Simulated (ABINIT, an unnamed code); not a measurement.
# A GW run on K2LiAlH6 (Fm-3m) in ABINIT, with inputs changed, part 2 of 2

Aim: change inputs of a GW run on K2LiAlH6 (Fm-3m) and see what moves.

ABINIT 10.8.3.22 (patched build); LDA and many-body steps on it, plane waves. Known limits of the many-body steps: not at the basis limit; coarse k mesh.

So far. Step 2 (Screening, 2×2×2 mesh, 92 bands, screening to 114.3 eV): Local fields lower ε∞ by 12 %. On a Γ-centred mesh this coarse the value itself is usually too large, while a short band sum pulls it down. Step 3 (Base): The gap on the mesh goes from 2.15 eV to 4.10 eV, a correction of +1.95 eV.

## (4) Broadening of the poles

Level of this step: G0W0 on LDA, plane waves, norm-conserving pseudopotentials (ABINIT).

Contents of run.abi:

```
acell 3*1.0 Angstrom
rprim 
  -0.000000000000 3.880349530400 3.880349530400
  3.880349530400 0.000000000000 3.880349530400
  3.880349530400 3.880349530400 0.000000000000
ntypat 4
znucl 19 3 13 1
natom 10
typat 1 1 2 3 4 4 4 4 4 4
xred 
  0.750000000000 0.750000000000 0.750000000000
  0.250000000000 0.250000000000 0.250000000000
  0.500000000000 0.500000000000 0.500000000000
  0.000000000000 -0.000000000000 -0.000000000000
  0.772107360000 0.227892640000 0.227892640000
  0.772107360000 0.227892640000 0.772107360000
  0.227892640000 0.772107360000 0.772107360000
  0.227892640000 0.772107360000 0.227892640000
  0.227892640000 0.227892640000 0.772107360000
  0.772107360000 0.772107360000 0.227892640000
pp_dirpath "pseudos"
pseudos "K.upf, Li.upf, Al.upf, H.upf"
ecut 33
ngkpt 2 2 2
nshiftk 1
shiftk 0 0 0
kptopt 1
chksymbreak 0
istwfk *1
occopt 1
irdwfk 1
optdriver 4
nband 92
gwcalctyp 0
ecutsigx 33
symsigma 1
nkptgw 2
kptgw 
  0.5000000000 0.5000000000 0.0000000000
  0.0000000000 0.0000000000 0.0000000000
bdgw 
  14 18
  14 19
ecuteps 4.2
irdscr 1
ppmodel 1
zcut 0.01 eV
indata_prefix "in"
outdata_prefix "out"
tmpdata_prefix "tmp"
```

On the command line:

```console
abinit run.abi > log
```

The log of the run:

```text
.Version 10.8.3.22 of ABINIT. v10.8.2 released Aug 2026.

 Symmetries : space group Fm -3 m (#225); Bravais cF (face-center cubic)
[... echo of the input left out ...]
== DATASET  1 ==================================================================
-   mpi_nproc: 1, omp_nthreads: -1 (-1 if OMP is not activated)

--- !DatasetInfo
iteration_state: {dtset: 1, }
dimensions: {natom: 10, nkpt: 3, mband: 92, nsppol: 1, nspinor: 1, nspden: 1, mpw: 7144, }
cutoff_energies: {ecut:  33.0, pawecutdg:  -1.0, }
electrons: {nelect:   3.00000000E+01, charge:   0.00000000E+00, occopt:   1.00000000E+00, tsmear:   1.00000000E-02, }

 SIGMA: Calculation of the GW corrections

 Based on a program developped by R.W. Godby, V. Olevano, G. Onida, and L. Reining.
 Incorporated in ABINIT by V. Olevano, G.-M. Rignanese, and M. Torrent.
.Using double precision arithmetic ; gwpc =  8

[... cell and pseudopotentials left out ...]
--------------------------------------------------------------------------------

 ==== K-mesh for the wavefunctions ====
 Number of points in the irreducible wedge :     3
[... list of points left out ...]
 Together with 48 symmetry operations and time-reversal symmetry
 yields     8 points in the full Brillouin Zone.

 ==== Q-mesh for screening function ====
 Number of points in the irreducible wedge :     3
[... list of points left out ...]
 Together with 48 symmetry operations and time-reversal symmetry
 yields     8 points in the full Brillouin Zone.

 vcoul_init : cutoff-mode = AUXILIARY_FUNCTION
 q-points for optical limit:   1
     1)      0.000010    0.000020    0.000030
 setmesh: FFT mesh size selected  =    54x   54x   54
          total number of points  =       157464

 Number of electrons calculated from density =   30.0000; Expected =   30.0000
[...]
number of omega for Sigma on real axis              0
 max omega for Sigma on real axis  [eV]           0.00
 zcut for avoiding poles [eV]                     0.01

 EPSILON^-1 parameters (SCR file):
 dimension of the eps^-1 matrix on file            331
 dimension of the eps^-1 matrix used               331
 number of plane-waves for wavefunctions          7119
 number of bands                                    92
 number of q-points in IBZ                           3
 number of frequencies                               2
 number of real frequencies                          1
 number of imag frequencies                          1

 matrix elements of self-energy operator (all in [eV])

 Perturbative Calculation

--- !SelfEnergy_ee
iteration_state: {dtset: 1, }
kpoint     : [   0.500,    0.500,    0.000, ]
spin       : 1
KS_gap     :    3.368
QP_gap     :    5.596
Delta_QP_KS:    2.228
data: !SigmaeeData |
     Band     E0 <VxcDFT>   SigX SigC(E0)      Z dSigC/dE  Sig(E)    E-E0       E
       14  -0.020 -10.407 -13.655   2.110   0.766  -0.305 -11.278  -0.872  -0.892
       15   2.200 -11.328 -14.264   1.949   0.800  -0.250 -12.117  -0.789   1.411
       16   5.569  -8.666  -3.769  -3.175   0.835  -0.198  -7.228   1.438   7.007
[...]
--- !SelfEnergy_ee
iteration_state: {dtset: 1, }
kpoint     : [   0.000,    0.000,    0.000, ]
spin       : 1
KS_gap     :    2.726
QP_gap     :    4.628
Delta_QP_KS:    1.902
data: !SigmaeeData |
     Band     E0 <VxcDFT>   SigX SigC(E0)      Z dSigC/dE  Sig(E)    E-E0       E
[...]
18   7.342  -8.598  -3.679  -3.343   0.821  -0.218  -7.305   1.293   8.635
       19   7.342  -8.598  -3.679  -3.343   0.821  -0.218  -7.305   1.293   8.635

== END DATASET(S) ==============================================================
================================================================================

 -outvars: echo values of variables after computation  --------
           etotal      0.0000000000E+00
            nband          92
             nkpt           3
          spgroup         225
 [... the other variables as echoed above ...]

 Calculation completed.
```

This step gave:

```
G0W0 gap on the points computed              : 4.102 eV
starting gap on the mesh                     : 2.154 eV
k of the valence top                         : 0.5, 0.5, 0
k of the conduction bottom                   : 0, 0, 0
Z at the valence top                         : 0.8
Z at the conduction bottom                   : 0.826
least direct G0W0 gap on the computed points : 4.628 eV
```

Against G0W0 in ABINIT (2×2×2 mesh, 92 bands, screening to 114.3 eV, Godby-Needs plasmon pole), the gap moves by +0.000 eV.

## (5) Contour deformation on a plasmon-pole file

run.abi, as its differences from that of step 4:

```diff
@@ -33,3 +33,3 @@
 nband 92
-gwcalctyp 0
+gwcalctyp 2
 ecutsigx 33
@@ -45,4 +45,2 @@
 irdscr 1
-ppmodel 1
-zcut 0.01 eV
 indata_prefix "in"
```

On the command line:

```console
abinit run.abi > log
```

The log of the run:

```text
.Version 10.8.3.22 of ABINIT. v10.8.2 released Aug 2026.

 Symmetries : space group Fm -3 m (#225); Bravais cF (face-center cubic)
================================================================================
 Values of the parameters that define the memory need of the present run
     intxc =       0    ionmov =       0      iscf =       7    lmnmax =       6
     lnmax =       6     mgfft =      54  mpssoang =       3    mqgrid =    3001
     natom =      10  nloc_mem =       1    nspden =       1   nspinor =       1
    nsppol =       1      nsym =      48    n1xccc =    2501    ntypat =       4
    occopt =       1   xclevel =       1
-    mband =          92        mffmem =           1         mkmem =           3
       mpw =        7144          nfft =      157464          nkpt =           3
================================================================================
  Rough estimation (10% accuracy) of disk space for files :
================================================================================

--------------------------------------------------------------------------------
------------- Echo of variables that govern the present computation ------------
--------------------------------------------------------------------------------
 -outvars: echo values of preprocessed input variables --------
            acell      1.8897261259E+00  1.8897261259E+00  1.8897261259E+00 Bohr

             bdgw          14      18      14      19
      chksymbreak           0
             ecut      3.30000000E+01 Hartree
          ecuteps      4.20000000E+00 Hartree
         ecutsigx      3.30000000E+01 Hartree
          ecutwfn      3.30000000E+01 Hartree
-          fftalg         112
        gwcalctyp           2
           irdscr           1
[...]
1)      0.000010    0.000020    0.000030
 setmesh: FFT mesh size selected  =    54x   54x   54
          total number of points  =       157464

 Number of electrons calculated from density =   30.0000; Expected =   30.0000
 average of density, n =  0.038044
 r_s =    1.8445
 omega_plasma =   18.8147 [eV]

 === KS Band Gaps ===
  >>>> For spin  1
   Minimum direct gap =   2.7262 [eV], located at k-point      :   0.0000  0.0000  0.0000
   Fundamental gap    =   2.1545 [eV], Top of valence bands at :   0.5000  0.5000  0.0000
                                       Bottom of conduction at :   0.0000  0.0000  0.0000
 SIGMA fundamental parameters:
 CONTOUR DEFORMATION
 number of plane-waves for SigmaX                 7119
 number of plane-waves for SigmaC and W            331
 number of plane-waves for wavefunctions          7119
 number of bands                                    92
 number of independent spin polarizations            1
 number of spinorial components                      1
 number of k-points in IBZ                           3
 number of q-points in IBZ                           3
 number of symmetry operations                      48
 number of k-points in BZ                            8
 number of q-points in BZ                            8
 number of frequencies for dSigma/dE                 9
 frequency step for dSigma/dE [eV]                0.25
 number of omega for Sigma on real axis              0
 max omega for Sigma on real axis  [eV]           0.00
 zcut for avoiding poles [eV]                     0.10

 EPSILON^-1 parameters (SCR file):
 dimension of the eps^-1 matrix on file            331
 dimension of the eps^-1 matrix used               331
 number of plane-waves for wavefunctions          7119
 number of bands                                    92
 number of q-points in IBZ                           3
 number of frequencies                               2
 number of real frequencies                          1
 number of imag frequencies                          1

 matrix elements of self-energy operator (all in [eV])

 Perturbative Calculation

--- !ERROR
message: |
    Fatal error

--- from the log ---
Fatal error
```

The run stopped with an error.

The fault put into this input: contour deformation on a plasmon-pole file.

## (6) The runs together

| run | mesh | bands | screening cutoff (eV) | DFT gap (eV) | gap on the mesh (eV) | direct (eV) | ε∞ used |
| --- | --- | --- | --- | --- | --- | --- | --- |
| base | 2×2×2 | 92 | 114.3 | 2.154 | 4.102 | 4.628 | 4.23 |
| broadening of the poles | 2×2×2 | 92 | 114.3 | 2.154 | 4.102 | 4.628 | 4.23 |

## (7) Summary of results

| Item | Value |
| --- | --- |
| base | 4.102 eV |
| broadening of the poles | 4.102 eV |
| known limits | not at the basis limit; coarse k mesh |

Broadening of the poles: no change against base (keys changed: zcut). Bands and cutoff are finite, so the gap is not at the basis limit. The miss can reach some tenths of an eV and take either sign; the mesh is an error of its own. In the G0W0 runs levels were corrected at 2 k points alone, so a gap called «on the mesh» is the least over those, and an edge elsewhere would be missed. The 2×2×2 mesh is coarse for this cell, which bears on the long-range parts of exchange and screening.

[Paths, hosts, dates, memory and timing lines, banners, echoed tables and standing remarks are left out of the program output.]

[Logs are printed without paths, hosts, clocks, repeated set-up lines and the standing remarks that a program may print on its own settings, such as how far it seeks lower states.]

[Runs of the session that timed out or met a known fault of the program may be left out.]

[Hosts, paths, dates, database ids (printed as entryN), source tags and the programs' standing remarks are cut or masked in the printed files.]

[G0W0 gaps are taken among the corrected bands and points alone; a level outside them can change the order at an edge.]

[Where the unnamed code stands beside ABINIT at settings called matched, ABINIT's density can come from a denser mesh and the files from another edition; pairs whose starting gaps differed by over 0.03 eV were left out, so agreement reads better than it is.]
